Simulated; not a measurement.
# Screened on-site repulsion and Hund exchange of the Mo t₂g shell in cubic MoF₆

In neutral MoF₆ the Mo t₂g shell is formally empty. MoF₆ is a strong oxidiser, however, and a model of the states with several electrons added to one Mo needs their repulsion $U$ and Hund exchange $J$. Both are smaller in the crystal than for bare orbitals. How much of the reduction follows from the dielectric constant alone, and do $U$ and $J$ share it? The first attempt below contains an error in one of the two quantities, which is found and corrected further on.

## From the screened interaction to an integral over wavenumber

Split the polarisability into $P_t$, from transitions inside the target bands, and the rest, $P_r$. In the random-phase approximation (RPA) the fully screened interaction $W$ obeys

$$W^{-1}=v^{-1}-P_r-P_t=W_r^{-1}-P_t,\qquad W_r=\varepsilon_r^{-1}v,\quad \varepsilon_r=1-vP_r .$$

Thus $W_r$ acts as the bare interaction of a model that holds only the target bands, and $U=\langle\phi\phi|\varepsilon_r^{-1}v|\phi\phi\rangle$. With the t₂g bands empty, $P_t=0$: here the constraint removes nothing, and $\varepsilon_r$ is the ordinary electronic dielectric function.

The first approximation is a homogeneous medium, in which $\varepsilon_r$ depends on $q$ alone. With $v(q)=e^2/(\varepsilon_0q^2)$ and the form factor $f(q)$ of the orbital density,

$$U=\int\!\frac{d^3q}{(2\pi)^3}\,\frac{e^2}{\varepsilon_0q^2}\,|f|^2\varepsilon_r^{-1}(q)=\frac{2}{\pi}\frac{e^2}{4\pi\varepsilon_0}\int_0^\infty|f|^2\,\varepsilon_r^{-1}(q)\,dq .$$

The second is a Gaussian density, $|f|^2=e^{-\sigma^2q^2}$. Without screening the integral is $\sqrt\pi/(2\sigma)$, so

$$V_0=\frac{e^2/4\pi\varepsilon_0}{\sqrt\pi\,\sigma}.$$

The third is a single pole for the response. The sum rule on its strength gives $\varepsilon^{-1}(q)=1-\omega_p^2/\tilde\omega_q^2$ at zero frequency. Write $\tilde\omega_q^2=\omega_p^2(1+D)$; then $\varepsilon=1+1/D$. The interpolation

$$D(q)=\frac{1}{\varepsilon_r(0)-1}+\frac{q^2}{q_{TF}^2}+\left(\frac{\hbar^2q^2/2m_0}{\hbar\omega_p}\right)^2$$

has the right long-wave value, Thomas-Fermi screening in the metallic limit, and free-electron response at large $q$.

## Data and the repulsion

The crystal structure used in the calculation came from the Materials Project.

| quantity | symbol | value | unit | origin |
| --- | --- | --- | --- | --- |
| volume of the cell | $V$ | 127.1 | Å³ | from the cell |
| valence electrons in the cell: 1 Mo × 6 + 6 F × 7 | $N$ | 48 | – | counted from the periodic table |
| bare on-site repulsion, mean over the orbitals of the metal shell | $V_0$ | 12.45 | eV | computed [1] |
| bare Hund exchange | $J_0$ | 0.402 | eV | computed [1] |
| long-wave limit of the constrained inverse dielectric function | $\varepsilon_r^{-1}(0)$ | 0.506 | – | computed [1] |

[1] Computed: unnamed code, constrained RPA on LDA, plane waves, PAW.

Constants: $\hbar^2/2m_0$ = 3.81 eV Å²; $e^2/4\pi\varepsilon_0$ = 14.4 eV Å; $a_B$ = 0.52918 Å.

The width follows from the bare repulsion:

$$\sigma=\frac{14.4\ \text{eV Å}}{\sqrt\pi\times12.45\ \text{eV}}=0.6526\ \text{Å}.$$

The long-wave constant is $\varepsilon_r(0)=1/0.506=1.98$. Simple division gives

$$U^{(0)}=V_0\,\varepsilon_r^{-1}(0)=12.45\times0.506=6.30\ \text{eV}.$$

The wavenumber-dependent model needs the electron density,

$$n=\frac{N}{V}=\frac{48}{127.1\ \text{Å}^3}=0.3777\ \text{Å}^{-3},$$

the plasma energy,

$$\hbar\omega_p=\sqrt{8\pi n\,\frac{e^2}{4\pi\varepsilon_0}\,\frac{\hbar^2}{2m_0}}=\sqrt{9.493\times14.4\times3.81}=22.82\ \text{eV},$$

and the Thomas-Fermi wavenumber. For free electrons $q_{TF}^2=(e^2/\varepsilon_0)\,\partial n/\partial\mu=4k_F/(\pi a_B)$, with $k_F=(3\pi^2n)^{1/3}$:

$$q_{TF}=\sqrt{\frac{4\times(11.18)^{1/3}}{1.662}}=2.320\ \text{Å}^{-1}.$$

The integral is done by the midpoint rule, in intervals of 0.5 Å⁻¹ up to 4 Å⁻¹.

form factor and single-pole inverse dielectric function at the centres of intervals of 0.5 1/Å (from the two formulas):

| q (1/Å) | exp(−σ²q²) | 1/ε(q) | product |
| --- | --- | --- | --- |
| 0.25 | 0.974 | 0.508 | 0.495 |
| 0.75 | 0.787 | 0.531 | 0.418 |
| 1.25 | 0.514 | 0.580 | 0.298 |
| 1.75 | 0.271 | 0.649 | 0.176 |
| 2.25 | 0.116 | 0.728 | 0.0843 |
| 2.75 | 0.0399 | 0.801 | 0.0320 |
| 3.25 | 0.0111 | 0.859 | 0.00956 |
| 3.75 | 0.00251 | 0.901 | 0.00226 |

The products, added before rounding, give 1.51:

$$U^{(1)}=\frac{2\times14.4}{\pi}\times1.51\times0.5=6.92\ \text{eV}.$$

The form-factor column summed alone returns $V_0$, so the grid is fine enough.

## The exchange, first attempt

$J$ is a matrix element of the same screened interaction. It therefore seems to take the same long-wave factor:

$$J=J_0\,\varepsilon_r^{-1}(0)=0.402\times0.506=0.20\ \text{eV}.$$

This would halve the Hund coupling. Spectra of d ions in solids speak against it: their multiplet splittings generally stay much closer to those of free ions. The long-wave factor must be wrong for $J$.

## Where the charge is missing

The density that enters $J$ is the overlap $\phi_a\phi_b$ of two different orbitals, with form factor

$$g(\mathbf q)=\int\phi_a\phi_b\,e^{-i\mathbf q\cdot\mathbf r}\,d^3r .$$

Orthogonality makes $g(0)=0$. The overlap carries no net charge and has no long-range Coulomb field for the medium to screen, so the value of $\varepsilon_r^{-1}$ at $q=0$ has no weight in $J$.

For a multipole of order $l$, take $|g|^2\propto q^{2l}e^{-\sigma^2q^2}$. Setting the derivative to zero gives a peak at $q=\sqrt l/\sigma$. The scale is the $l=1$ value,

$$q_J=\frac1\sigma=\frac{1}{0.6526\ \text{Å}}=1.53\ \text{Å}^{-1}.$$

A product of two d functions is even, so it has no dipole; only $l=2$ and $l=4$ remain. As a rough choice, the screening is evaluated at the $l=4$ peak, $2q_J=3.06$ Å⁻¹:

$$D(2q_J)=\frac{1}{1.98-1}+\left(\frac{3.06}{2.320}\right)^2+\left(\frac{3.81\times3.06^2}{22.82}\right)^2=2.760+2.444=5.204,$$

$$J^{(1)}=\frac{J_0}{1+1/D}=\frac{0.402}{1+1/5.204}=0.34\ \text{eV}.$$

This replaces the 0.20 eV of the first attempt.

| step | symbol | value | unit |
| --- | --- | --- | --- |
| valence-electron density | $n$ | 0.3777 | 1/Å³ |
| free-electron plasma energy | $\hbar\omega_p$ | 22.82 | eV |
| width parameter of the orbital | $\sigma$ | 0.6526 | Å |
| long-wave dielectric constant | $\varepsilon_r(0)$ | 1.98 | – |
| simple division | $U^{(0)}$ | 6.30 | eV |
| Thomas-Fermi wavenumber | $q_{TF}$ | 2.320 | 1/Å |
| sum of the products | $\sum$ | 1.51 | – |
| homogeneous model | $U^{(1)}$ | 6.92 | eV |
| wavenumber at which q²exp(−σ²q²) peaks | $q_J$ | 1.53 | 1/Å |
| J screened by the model at twice that wavenumber | $J^{(1)}$ | 0.34 | eV |

## Against the constrained RPA

The reference is a constrained-RPA calculation on LDA bands, not a measurement. It also gave $V_0$, $J_0$ and $\varepsilon_r^{-1}(0)$, so the comparison tests only the treatment of screening at finite $q$ and inside the cell.

| quantity | model | reference value | unit | model less reference |
| --- | --- | --- | --- | --- |
| simple division, against the constrained-RPA U | 6.30 | 5.99 (a) | eV | +0.31 (+5.2 %) |
| homogeneous model, against the same | 6.92 | 5.99 (a) | eV | +0.930 (+15.5 %) |
| J, against the constrained-RPA J | 0.34 | 0.29 (a) | eV | +0.0500 (+17.2 %) |

(a) Full calculation, as in [1].

In the reference, screening removes about half of $V_0$ but only a little over a quarter of $J_0$. The long-wave constant accounts for most of the reduction of $U$, though simple division comes closer than it deserves. Letting the screening fade with $q$, as it must, raises the estimate from 6.30 to 6.92 eV and worsens the agreement.

The remaining miss cannot be repaired inside a homogeneous medium. Since $\varepsilon_r^{-1}(q)$ never falls below its long-wave value, every choice of orbital shape, $q_{TF}$ or $\omega_p$ leaves $U$ at or above 6.30 eV, and the reference lies at 5.99 eV. The missing screening is local: transitions from F 2p to the d states of the same Mo respond more strongly at the site than the cell average, which includes the space between molecules, suggests. Simple division omits both this effect and the fading with $q$, and the two errors partly cancel.

For $J$ the result depends strongly on the chosen wavenumber. The $l=2$ peak lies near 2.2 Å⁻¹; at the nearest point of the table the screening factor is about 0.73. Using it would lower $J$ by roughly 0.05 eV, the size of the whole miss. This does not settle the cause, because both multipoles contribute and local screening probably lowers $J$ too.

## Range of validity

- **Frequency.** These are static electronic values, usable well below the F 2p to Mo d transition energies. Above the plasmon energy $U$ returns towards $V_0$. For processes slower than the vibrations, relaxation of the nuclei adds screening left out here.
- **Temperature.** Thermal excitation across the gap is negligible while the solid exists. The real body-centred cubic phase has rotating molecules, whereas the calculation has them aligned; a small effect on $U$ is conjectured, since much of the screening arises within the molecule.
- **Size.** The formula needs a crystal large compared with the orbital. In a single molecule the long-wave screening disappears, and the response of that molecule must be calculated directly.
- **Doping.** With added electrons $P_t$ no longer vanishes and must be left out of the screening; a few of them leave $P_r$ nearly unchanged. Many alter the orbitals and bond lengths, and $U$ and $J$ must be recalculated.
- **Coupling and choice of orbitals.** Linear response and separate t₂g bands are assumed. If the bands mix strongly with others, the division into $P_t$ and $P_r$ loses its uniqueness; even here the values belong to the chosen orbitals and energy window.

Cost of the run (SCF and constrained RPA, LDA, MoF6, 7 atoms, k-mesh 6×6×6, cutoff 420 eV, screening k-mesh 4×4×4): 36 s of wall time on 4 threads of Arm Neoverse V2, shared host.
